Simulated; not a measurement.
# LuH2 (Fm-3m): phonons and vibrational spectra, part 2 of 2

How does LuH2 (Fm-3m) vibrate, and is this structure a minimum?

DFT PBEsol, scalar-relativistic, plane waves, PAW.

So far: The starting structure; Bringing the structure to rest. The relaxed cell has a = 4.959 Å (conventional setting).

## 3. Relaxing to small forces for the phonons

Phonons need a cell at rest on their own settings, so the relaxation is repeated with tight tolerances on forces and stress, using the mesh and the filling of the phonon run that follows.

File input.yaml:

```yaml
crystal:
  lattice:
    - [0.0, 2.4793084035, 2.4793084035]
    - [2.4793084035, 0.0, 2.4793084035]
    - [2.4793084035, 2.4793084035, 0.0]
  atoms:
    - { symbol: Lu, position: [0.0, 0.0, 0.0] }
    - { symbol: H, position: [0.25, 0.25, 0.25] }
    - { symbol: H, position: [0.75, 0.75, 0.75] }
kpoints:
  mp_grid: { grid: [14, 14, 14] }
hamiltonian:
  xc: pbesol
scf:
  occupations: { method: methfessel_paxton, width: 0.15 }
output:
  forces: true
  stress: true
  eigenvalues: true
relax:
  adjacent_minimum: "off"
  f_tol: 0.001
  max_steps: 60
  cell: { stress_tol: 0.01 }
```

On the command line:

```bash
> dft run input.yaml --threads 4 --pin off --max-ram 7168MiB --backend cpu --events-out ev --progress --plain --runs-dir out
```

Numbers of over 12 decimals in the logs are rounded to 6 here.

What it wrote:

```text
[...]
Crystal: 3 atoms, lattice volume = 30.480 Å³
Basis set: ecut = 420 eV, 609 PW (Γ), exchange–correlation on 48×48×48 points (8 copies of the dense FFT grid, shifted against one another)
Bands: 18, of which v1, the nominal top of the filled ones, is band 14 counted from 1 (13 counted from 0)
Symmetry: 48 space group operations
[...]
k-points: 104 of 2744
[...]
k-point 103: bands = [... 10 lower, 9.0749, 9.3120, 9.5240, 12.5591, 15.8118, 20.1326, 20.5104, 20.6425]
--- Relaxed structure (3 steps of the walk, 2 accepted, 1 SCFs on fresh bases) ---
[...]
cell:  # Å, volume = 30.4704 Å³
    - [0, 2.479035, 2.479035]
    - [2.479035, 0, 2.479035]
    - [2.479035, 2.479035, 0]
  atoms:
    - { symbol: Lu, position: [0, 0, 0] }
    - { symbol: H, position: [0.25, 0.25, 0.25] }
    - { symbol: H, position: [0.75, 0.75, 0.75] }
[key lines of the parts left out:]
SCF converged after 5 iterations
Free energy (F): -14644.947697 eV
Fermi energy:    13.786146 eV
P = ⅓ Tr σ = 0.0000 GPa (0.000 kbar)
```

The job ended after 4.4 s (4 threads of Intel Xeon Platinum 8488C (Sapphire Rapids), shared host; peak memory 0.45 GiB; 12 s of CPU time).

Little changed from the start: no atom moved by 0.005 Å and no cell edge by 0.1 %.

This step gave:

| Property | Result |
| --- | --- |
| pressure | 7.44e-6 GPa |

The forces vanish by symmetry and the pressure is 0.000 GPa, within the tolerances set. The cell now holds 10.16 Å³/atom.

## 4. Linear response at the zone centre

The zone centre is the only wavevector solved here; it holds the modes that light can see, as far as symmetry allows. No field response is asked, since the mesh shows no gap.

input.yaml, the sections that differ from step 3:

```yaml
crystal:
  lattice:
    - [0.0, 2.4790348179, 2.4790348179]
    - [2.4790348179, 0.0, 2.4790348179]
    - [2.4790348179, 2.4790348179, 0.0]
  atoms:
    - { symbol: Lu, position: [0.0, 0.0, 0.0] }
    - { symbol: H, position: [0.25, 0.25, 0.25] }
    - { symbol: H, position: [0.75, 0.75, 0.75] }
output:
  eigenvalues: true
phonons:
  method: dfpt
# kpoints, hamiltonian, scf: as in step 3
# relax: removed
```

What it wrote:

```text
zone centre: on kpoints.mp_grid the ground state, and the responses unless they are solved on pairs of k-points, stand on 244 of the mesh's 2744 k-points, reduced under 8 symmetry operations, with k and −k counted as one. Each operation leaves every solved displacement unchanged or reverses it
[...]
Crystal: 3 atoms, lattice volume = 30.470 Å³
Basis set: ecut = 420 eV, 609 PW (Γ), exchange–correlation on 48×48×48 points (8 copies of the dense FFT grid, shifted against one another)
Bands: 18, of which v1, the nominal top of the filled ones, is band 14 counted from 1 (13 counted from 0)
Symmetry: 48 space group operations
k-points: 244 of 2744 (irreducible under 8 space group operations, time reversal used)
[...]
SCF iter   1: F=—  HF=-14644.952923 eV  |F-HF|=—  |Δ(HF+E_count)|=         —  Δρ=7.19e-3  dr2=1.00e-2  ethr=1.77e-3  ⟨swp⟩=5.2  Hψ=25254  notcnv=0
[...]
SCF iter  10: F=-14644.947697 eV  HF=-14644.947697 eV  |F-HF|=3.64e-12  |Δ(HF+E_count)|=  1.09e-11  S|Δr|=    0.00e0  Δρ=1.44e-7  dr2=6.73e-12  ethr=1.00e-12  ⟨swp⟩=8.6  Hψ=31069  notcnv=0
SCF 1 converged in 10 iterations: F = -14644.947697 eV  dr2 = 6.73e-12
[...]
DFPT response loops at Γ: preconditioner auto → Kerker (q_TF=auto, 2.674 Å⁻¹) (partly filled bands, converged f_vac=0.000); β = 1.00, the filter's whole step (`scf.mixing.beta` (0.50) is not read by the response loops under this deck's `scf.mixing.preconditioner`; to damp them name `kerker` or `kerker_dos`, under which they read `scf.mixing.beta`, and type it under 1.00, their step now; both keys bind the ground state too); Broyden in place of MSR1
SCF converged after 10 iterations
[...]
Free energy (F): -14644.947697 eV
[...]
Internal energy: -14644.946895 eV  (E = F + TS)
E sigma→0 (E₀):  -14644.947496 eV
Entropy (-TS):   -0.000801 eV (-0.267 meV/atom)
Fermi energy:    13.786146 eV
[...]
--- Band table (eV; the first three rows and the last of 244) ---
  k-point 0: bands = [... 10 lower, 9.1117, 9.1117, 13.4896, 15.2158, 15.2158, 15.2158, 18.1899, 18.1899]
  k-point 1: bands = [... 10 lower, 9.1071, 9.1119, 12.8478, 15.2873, 15.2873, 16.0056, 18.0995, 18.0995]
  k-point 2: bands = [... 10 lower, 9.0951, 9.1123, 11.9028, 15.4629, 15.4629, 17.3503, 17.9221, 17.9221]
  k-point 243: bands = [... 10 lower, 9.0749, 9.3120, 9.5240, 12.5591, 15.8118, 20.1326, 20.5104, 20.6425]
--- Phonons (Γ-DFPT): 2 representative perturbations + reference, on 244 of 2744 k-points (Σ response iterations 7) ---
  k mesh reduced under 8 symmetry operations, with k and −k counted as one. Each operation leaves every solved displacement unchanged or reverses it
  ASR residual: 6.386e-5 → 0.000e0 eV/Å²; symmetrization residual: 7.940e-8 eV/Å²
  ASR residual per site (eV/Å²): 6.39e-5 9.45e-6 9.45e-6
  Γ frequencies (cm⁻¹): 0.00 0.00 0.00 996.86 996.86 996.86 1200.82 1200.82 1200.82
  non-analytic LO–TO correction: not included (Born effective charges unavailable; polar crystals: no LO–TO splitting at Γ)
```

Wall time 7.8 s (4 threads); peak memory 0.75 GiB.

Numbers from this step:

- sum-rule residual before enforcement: 6.39e-5 eV/Å²
- point group: m-3m
- highest optical mode at the zone centre (no LO-TO term): 1201 cm⁻¹
- lowest optical zone-centre mode: 996.9 cm⁻¹

Patterns of degenerate modes are one choice out of their space. The modes at Γ (shares of kinetic energy by element, %):

```csv
mode,frequency (cm⁻¹),symmetry,Lu %,H %
1,0.0,acoustic,99,1
2,0.0,acoustic,99,1
3,0.0,acoustic,99,1
4,996.9,T1u,1,99
5,996.9,T1u,1,99
6,996.9,T1u,1,99
7,1200.8,T2g,0,100
8,1200.8,T2g,0,100
9,1200.8,T2g,0,100
```

Displacements in mode 4 (996.9 cm⁻¹), the largest set to 1:
```
Lu1  0.00 -0.01  0.00
H2   0.00  1.00 -0.01
H3   0.00  1.00 -0.01
```

Displacements in mode 8 (1200.8 cm⁻¹), the largest set to 1:
```
Lu1  0.00  0.00  0.00
H2   0.01 -1.00 -0.17
H3  -0.01  1.00  0.17
```

Before it was imposed, the acoustic sum rule was missed by 6.4e-5 eV/Å². Small misses are needed for a sound result but don't prove that mesh and cutoff are converged. The lowest optical mode is real, 997 cm⁻¹.

## 5. What came out

* space group after relaxation (within 0.01 Å): Fm-3m
* volume per atom: 10.2 Å³
* electronic character: no gap on this mesh
* highest optical mode at the zone centre (no LO-TO term): 1201 cm⁻¹
* lowest optical zone-centre mode: 997 cm⁻¹
* imaginary modes at Γ (the only wavevector solved): none

In words: The structure is stable against zone-centre distortions, since no mode there is imaginary; other wavevectors were not solved, so zone-boundary instabilities are untested. The optical modes at Γ span 997 to 1201 cm⁻¹. No dispersion was computed. The highest mode in this list at Γ, 1200.8 cm⁻¹, is mostly motion of H (100 % of the kinetic energy). With no gap, or one that is small against the smearing, the frequencies hang on the k mesh and the smearing, most of all near Kohn anomalies. The phonon runs are without spin polarisation, although the cell has an odd electron count. Spin-orbit coupling is left out, which can matter for the heavy elements here. These are harmonic frequencies at zero temperature: anharmonic shifts, linewidths and thermal expansion are left out.

[Logs are printed without paths, hosts, clocks, repeated set-up lines and the standing remarks that a program may print on its own settings, such as how far it seeks lower states.]

[Hosts, paths, dates, database ids (printed as entryN), source tags and the programs' standing remarks are cut or masked in the printed files.]
